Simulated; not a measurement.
# Charge state −2 of Co_V in VInO4 (Cmcm), part 2 of 2

How does the lattice of VInO4 (Cmcm) respond to Co_V at charge −2, and which states lie at the filling edge? The model is a cell of 48 host atoms with 1 V taken out and 1 Co put in.

Plane-wave PAW DFT, PBEsol; relaxation and single points of a defect supercell at fixed charge in a uniform background.

So far: The structure; Geometry, PBEsol.

**3. Single point**

Level of this step: plane-wave PAW DFT, PBEsol; single point of a charged defect supercell on the structure relaxed with PBEsol.

This run also reports how far each state near the gap is spread.

File qm2.point/input.yaml:

```yaml
crystal:
  checkpoint: "../qm2.relax_smeared.run"
  host: checkpoint
total_charge: -2
basis:
  ecutwfc: 420
  xc_grid: 2
hamiltonian:
  xc: pbesol
kpoints:
  mp_grid: { grid: [1, 1, 1] }
scf:
  occupations: { method: fermi_dirac, width: 0.01 }
  max_iter: 60
output:
  forces: true
  eigenvalues: true
  charged_corrections:
    epsilon: [4.37, 4.1, 4.02]
    static_epsilon: [11.27, 8.42, 8.44]
    defect_position: [0.195437, 0.554563, 0.445437]
  eigenstates: { localisation: true }
  populations: true
  band_densities: [{ bands: [v1, v1] }, { bands: [c1, c1] }]
  write_density: true
  write_potential: true
  volumetric_format: npy
checkpoint:
  read: "../qm2.relax_smeared.run"
  write: "../qm2.point.run"
  compress: false
  write_wavefunctions: false
  write_every: 100000
```

Launch:

```sh
$ dft run input.yaml --threads 4 --pin off --max-ram 7536MiB --backend cpu --events-out ev --progress --plain --runs-dir out
```

Numbers of over 12 decimals in the logs are rounded to 6 here.

Log:

```text
[...]
crystal.checkpoint: the structure is that of <dir>, a `relax` run, at its step 9: its result, under pbesol at a charge of -2 e; 48 atoms read, 0 with a starting moment; crystal.structure_sha256 for this input is
[...]
Crystal: 48 atoms, lattice volume = 651.329 Å³
Basis set: ecut = 420 eV, 12709 PW (Γ), exchange–correlation on 150×120×144 points (8 copies of the dense FFT grid, shifted against one another)
Bands: 251, of which v1, the nominal top of the filled ones, is band 203 counted from 1 (202 counted from 0)
Symmetry: 1 space group operations
[...]
k-points: 1
[...]
Stability of the state it starts from, as read at its close in the unpolarized treatment: not read negative (Ritz values of 1 − χ₀K, real part plus size of imaginary part, from 1.1 to 1.1, by its mixing steps under no symmetry)
[...]
SCF iter   1: F=—  HF=-87436.062323 eV  |F-HF|=—  |Δ(HF+E_count)|=         —  Δρ=4.15e-6  dr2=9.02e-8  ethr=7.03e-11  ⟨swp⟩=3.0  Hψ=622  notcnv=0
[...]
SCF iter   6: F=-87436.062323 eV  HF=-87436.062323 eV  |F-HF|=8.05e-8  |Δ(HF+E_count)|=  1.31e-10  Δρ=3.84e-6  dr2=8.97e-8  ethr=2.22e-11  ⟨swp⟩=5.0  Hψ=1170  notcnv=0
SCF 1 converged in 6 iterations: F = -87436.062323 eV  dr2 = 8.97e-8
[...]
SCF converged after 6 iterations
Free energy (F): -87436.062323 eV
[...]
Internal energy: -87436.036983 eV  (E = F + TS)
E sigma→0 (E₀):  -87436.049653 eV
Entropy (-TS):   -0.025340 eV (-0.528 meV/atom)
Fermi energy:    8.133812 eV
[...]
--- Forces (eV/Å), atoms counted from 1 ---
  atom   1  V      0.00025064     0.00003392     0.00046098
  atom   2  V      0.00048718    -0.00000716     0.00042321
  [... 2 atoms left out ...]
  atom   5  Co     0.00062307    -0.00123351     0.00002511
  [... 3 atoms left out ...]
  atom   9  In     0.00043632     0.00032525    -0.00024780
  atom  10  In    -0.00038182     0.00051449     0.00003735
  [... 3 atoms left out ...]
  atom  14  In    -0.00000694    -0.00009282     0.00058262
  atom  15  In    -0.00023491     0.00013268     0.00003449
  atom  16  In    -0.00034482     0.00055307    -0.00008673
  [... 1 atom left out ...]
  atom  18  O     -0.00019226    -0.00031554    -0.00027014
  [... 10 atoms left out ...]
  atom  29  O     -0.00032184    -0.00013743     0.00054795
  [... 4 atoms left out ...]
  atom  34  O     -0.00041765    -0.00012395    -0.00053055
  [... 10 atoms left out ...]
  atom  45  O     -0.00014915     0.00041474     0.00002210
  [... 3 atoms left out ...]
  max |Σ_I F_I| component: 3.55e-5 eV/Å
[...]
F Makov-Payne    = n/a  (the rows are of the electrons' constant alone; dft place-levels tells what screens the charge)
[...]
--- Band table (eV) ---
[...]
--- Löwdin populations: 48 sites ---
  site symbol       q [e]
     0      V     11.6381
     1      V     11.6454
  [... 2 atoms left out ...]
     4     Co     15.7640
  [... 3 atoms left out ...]
     8     In     11.8916
     9     In     11.9056
  [... 3 atoms left out ...]
    13     In     11.8916
    14     In     11.8916
    15     In     11.9056
  [... 1 atom left out ...]
    17      O      6.6674
  [... 10 atoms left out ...]
    28      O      6.6674
  [... 4 atoms left out ...]
    33      O      6.7515
  [... 10 atoms left out ...]
    44      O      6.7515
  [... 3 atoms left out ...]
  spilling = 0.003795 (of n_electrons = 406.000000)
--- Band densities, each state counted as filled ---
  window                                       electrons  max residual (eV)  cut levels
  bands: [v1, v1]                               2.000000             1.5e-9           0
  bands: [c1, c1]                               2.000000             8.1e-9           0
```

Wall time 5.3 s (4 threads of Intel Xeon Platinum 8488C (Sapphire Rapids), shared host); peak memory 0.99 GiB.

From eigenstates.tsv, first k-point; energies on the run's zero. The participation number counts the atoms that a state is spread over, of 48; bands count from 0.

| spin | band | energy (eV) | occupation | participation | largest share on | share |
| --- | --- | --- | --- | --- | --- | --- |
| both | 198 | 5.371 | 2.00 | 19.7 | O18 | 0.11 |
| both | 199 | 5.532 | 2.00 | 7.4 | O34 | 0.19 |
| both | 200 | 7.359 | 2.00 | 2.6 | Co5 | 0.60 |
| both | 201 | 7.542 | 2.00 | 2.8 | Co5 | 0.55 |
| both | 202 | 8.127 | 1.34 | 3.4 | Co5 | 0.52 |
| both | 203 | 8.141 | 0.66 | 5.4 | Co5 | 0.41 |
| both | 204 | 8.375 | 0.00 | 2.8 | Co5 | 0.55 |
| both | 205 | 8.540 | 0.00 | 18.0 | V2 | 0.12 |
| both | 206 | 8.669 | 0.00 | 10.3 | V6 | 0.20 |
| both | 207 | 8.700 | 0.00 | 10.4 | V8 | 0.24 |
| both | 208 | 8.722 | 0.00 | 6.4 | V4 | 0.27 |

Valence electrons by atom (Löwdin), nearest atoms first, with the excess over far atoms of the same element, which can also hold differences between inequivalent host sites (the log counts sites from 0):

```csv
atom,distance from the centre (Å),electrons,excess
Co5,0.07,15.764,-
O29,1.67,6.667,0.049
O18,1.68,6.667,0.049
O45,1.84,6.752,0.133
O34,1.85,6.751,0.133
In16,3.36,11.906,0.034
In10,3.36,11.906,0.034
In15,3.48,11.892,0.020
```

Electrostatic potential energy in the ac plane at fractional y = 0.555, through the centre, with atoms of Co and V and In and O within 0.45 Å of it. With pseudopotentials it is smooth inside the atoms' cores, unlike the true potential.

Values in eV, 13 rows by 16 columns, each cell a mean:
```
 10   1 -22 -21 -13 -16  -5 -18 -29  -7   8  10   2 -20   0  11
 12  11  -1 -19 -21 -13 -23   4   0   0   7   9   9  -7 -20   8
 13  13  10  -8  -3   7   8  10  11   9  -5 -10   7   9   8  11
 13  13  12   3  -8   8  11  12  12  11   4 -25 -12   9  10  12
 12  12  12  12  10   6   4   8  11  11   7   2   1   9  10  11
 10   3   1   9  11   4 -18 -18   2  10   9  -2  -7   5  10  11
 10  -6 -33 -21   4   5 -11 -32 -25   2  10   7  -3  -6   8  11
 12   8 -18 -33 -20 -17 -13  -9 -22  -6   8  10   7 -22 -15  10
 13  12   9  -6  -8   4  -5   7   6   5   4   5   9   6  -6   8
 13  13  12   0  -3  10  12  13  12  11  -1 -27  -4   9  10  12
 12  12  12  12   4   7   8  11  12  11   9  -6 -13   8  10  11
  9   6   7  11  11   5  -8  -6   7  11   8  -1  -1   8  10  10
  8  -8 -20  -7   8   7 -15 -32 -18   6  10   3  -9  -1   9  10
```
Columns run along a (10.8 Å; values clipped at the 3rd and 97th percentile), rows up along c (10.3 Å). Atoms in or near the plane, at fractional coordinates: Co at (0.19, 0.44), V at (0.19, 0.95), In at (0.50, 0.01), In at (0.49, 0.49), O at (0.85, 0.40), O at (0.85, 0.90), O at (0.35, 0.39), O at (0.35, 0.90), O at (0.74, 0.24), O at (0.73, 0.74).

Valence density in the ac plane at fractional y = 0.555, through the centre, with atoms of Co and V and In and O within 0.45 Å of it. It is the smooth field of the valence electrons, not physical close to the nuclei.

Ten steps, logarithmic in the rise over the least value, from '0' (0 e/Å³) to '9' (35 e/Å³), each cell a mean:
```
000367743332235542000012332100
000147764455322332100001454310
000013664345421111110000245420
000012332123431001121100023321
000012332101211000134320001111
000001343100000000125542000000
000000233210000000013554100000
000000012210000000001343200000
000000000111000000000122100000
001100000011221000000111100000
001221000012444200000122100000
001455311111456420000012210000
000379842222246641000012332100
000159973344223442000001454310
000014764345421222100000245420
000011333223421001111100023321
000002222101221000123321001111
000001333100000000024542100000
000000233210000000013554200000
000000012210000000001244210000
000000000111100000000122210000
000100000011221000000111100000
001221000001354310000122100000
001355311111356531000012210000
```
Columns run along a (10.8 Å), rows up along c (10.3 Å). Atoms in or near the plane, at fractional coordinates: Co at (0.19, 0.44), V at (0.19, 0.95), In at (0.50, 0.01), In at (0.49, 0.49), O at (0.85, 0.40), O at (0.85, 0.90), O at (0.35, 0.39), O at (0.35, 0.90), O at (0.74, 0.24), O at (0.73, 0.74).

From the caveats of place-levels on the PBEsol run of this state at the zone centre alone, each cut to its opening words:

- charge −2: it parts from the run at its places by a charge that spreads by about 1.5 Å along one vector (1.3 Å or more is wide), by its potential at epsilon [4.37, 4.1, [...]
- charge −2: its only k-point is the zone centre, where a defect's energies can be off by tenths of an eV or more
- charge −2: its displacements don't fall off away from the defect: farther atoms stand 0.045 Å off the host's places

**4. What came out**

| Property | Result |
| --- | --- |
| charge | −2 |
| total moment | none, the run has no spin polarisation |
| energy over the lowest state of this charge, uncorrected | 0.66 eV |
| energy gained in the first finished relaxation of this state as set up | 1.48 eV, from the randomly displaced start |
| largest displacement from the ideal sites | 0.13 Å |
| neighbours of Co5 | O 1.71, O 1.71, O 1.81, O 1.81, In 3.42, In 3.42, In 3.46, In 3.46, In 3.46, In 3.46 Å |
| move of Co5 off its site | 0.06 Å |
| states at the filling edge | filled in part |

At charge −2 the cell relaxes by 1.48 eV from its start (a figure that depends in part on that start) in its first finished relaxation; after the last one (PBEsol) atoms stand up to 0.13 Å from the ideal sites. place-levels (PBEsol) holds charge −2 at 2 μB (lowest) and 0 μB (0.59 eV over the lowest). Another run of this charge, with another spin or start, lies 0.66 eV lower under PBEsol at the zone centre alone, so this is not the ground state. The energy fell by 1.479 eV from the randomly displaced start; against the sites as typed, In16 ends farthest off, by 0.13 Å, once the mean shift is taken out. Under PBEsol at the zone centre alone, some levels at the filling edge are filled in part, under a smearing of 0.01 eV. What this leaves open: sampling at the zone centre alone can move energies of charged and open-shell states by tenths of an eV or more in cells of this size; the images are only 8.8 Å apart; PBEsol makes the gap too small and tends to spread out bound carriers; spin–orbit coupling, which can matter with heavy atoms, is left out.

[Logs are printed without paths, hosts, clocks, repeated set-up lines and the standing remarks that a program may print on its own settings, such as how far it seeks lower states.]

[Hosts, paths, dates, database ids (printed as entryN), source tags and the programs' standing remarks are cut or masked in the printed files.]

[A defect's name tells the site on which it was built; relaxed atoms can leave that site.]

[For some hosts the program warned that the k-mesh of the response run may be too coarse for force constants and the static dielectric constant; such warnings are not shown here.]
